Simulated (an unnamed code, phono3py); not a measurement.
Computed results, one entry a study.

```json
{"subject": "CaF2 (Fluorite, Fm-3m): thermal conductivity with phono3py", "lattice_ang": [[0.0, 2.7196, 2.7196], [2.7196, 0.0, 2.7196], [2.7196, 2.7196, 0.0]], "atoms": [["Ca", 1.0, 0.0, 0.0], ["F", 0.25, 0.25, 0.25], ["F", 0.75, 0.75, 0.75]], "method": "DFT r2SCAN, scalar-relativistic, plane waves, PAW; phono3py on the unnamed code's force constants (and 1 further level or step)", "program": "unnamed code and phono3py 4.10.0", "settings_of_one_run": "third order supercell 3×3×3, 6×6×6 supercell, pair cutoff 4.61 Å, dipole term on, q-mesh of the transport sums 19×19×19, isotopes natural, solver RTA, delta function tetrahedron", "notes": "The last step of the mesh series (19 to 23) moves κ at 300 K by +1.4 %, while the coarsest mesh gives 69 % of the densest value. A measured thermal conductivity near room temperature is 9.76 W/m/K (arXiv:1611.05481); the calculated 11.6 W/m/K differs by +19 %. Four-phonon, defect and boundary scattering, which are left out, would lower the calculated value; thermal expansion is left out too.", "results": {"kappa_at_300_k_rta_natural_isotopes_mesh_19x19x19": "11.5 W/m/K", "kappa_at_300_k_rta_pure_mesh_19x19x19": "11.6 W/m/K", "kappa_at_300_k_lbte_mesh_15x15x15": "11.6 W/m/K", "kappa_at_300_k_with_coherences_mesh_19x19x19": "12.1 W/m/K", "kappa_at_300_k_no_dipole_term_mesh_19x19x19": "11.7 W/m/K"}}
```

Measured cost of this study's runs, whether or not they are used above (r2SCAN, CaF2, 3 atoms in the unit cell, third-order supercell 3×3×3), on shared hosts:

| program | run | k-mesh | cutoff | q-mesh | supercell | dense mesh | hardware | runs | wall time |
| --- | --- | --- | --- | --- | --- | --- | --- | --- | --- |
| unnamed code | finite-displacement phonons and thermal conductivity | 6×6×6 | 500 eV | 6×6×6 | – | 19×19×19 | 1 × NVIDIA GB200 with 18 threads of Arm Neoverse V2 | 1 | 9.1 min |
| phono3py | three-phonon scattering from given force constants | – | – | – | 6×6×6 | 19×19×19 | 8 threads of Arm Neoverse V1 | 9 | 79 to 86 s each |
| phono3py | three-phonon scattering from given force constants (altered settings) | – | – | – | 6×6×6 | 5×5×5 | 8 threads of Arm Neoverse V1 | 1 | 5 s |
| phono3py | three-phonon scattering from given force constants (altered settings) | – | – | – | 6×6×6 | 7×7×7 | 8 threads of Arm Neoverse V1 | 1 | 5.1 s |
| phono3py | three-phonon scattering from given force constants (altered settings) | – | – | – | 6×6×6 | 11×11×11 | 8 threads of Arm Neoverse V1 | 1 | 8.2 s |
| phono3py | three-phonon scattering from given force constants | – | – | – | 6×6×6 | 13×13×13 | 8 threads of Arm Neoverse V1 | 1 | 14 s |
| phono3py | three-phonon scattering from given force constants | – | – | – | 6×6×6 | 23×23×23 | 8 threads of Arm Neoverse V1 | 2 | 5 s to 4.2 min each |
| phono3py | three-phonon scattering from given force constants | – | – | – | 6×6×6 | 15×15×15 | 8 threads of Arm Neoverse V1 | 1 | 2.4 min |
| phono3py | three-phonon scattering from given force constants (altered settings) | – | – | – | 6×6×6 | 19×19×19 | 8 threads of Arm Neoverse V1 | 1 | 78 s |

Each time is that of one step. Some steps read the files of earlier runs, which need not all be listed here.

[Logs are printed without paths, hosts, clocks, repeated set-up lines and the standing remarks that a program may print on its own settings, such as how far it seeks lower states.]

[Hosts, paths, dates, database ids (printed as entryN), source tags and the programs' standing remarks are cut or masked in the printed files.]

[A step with changed settings may run another functional than the one named; its input shows which.]
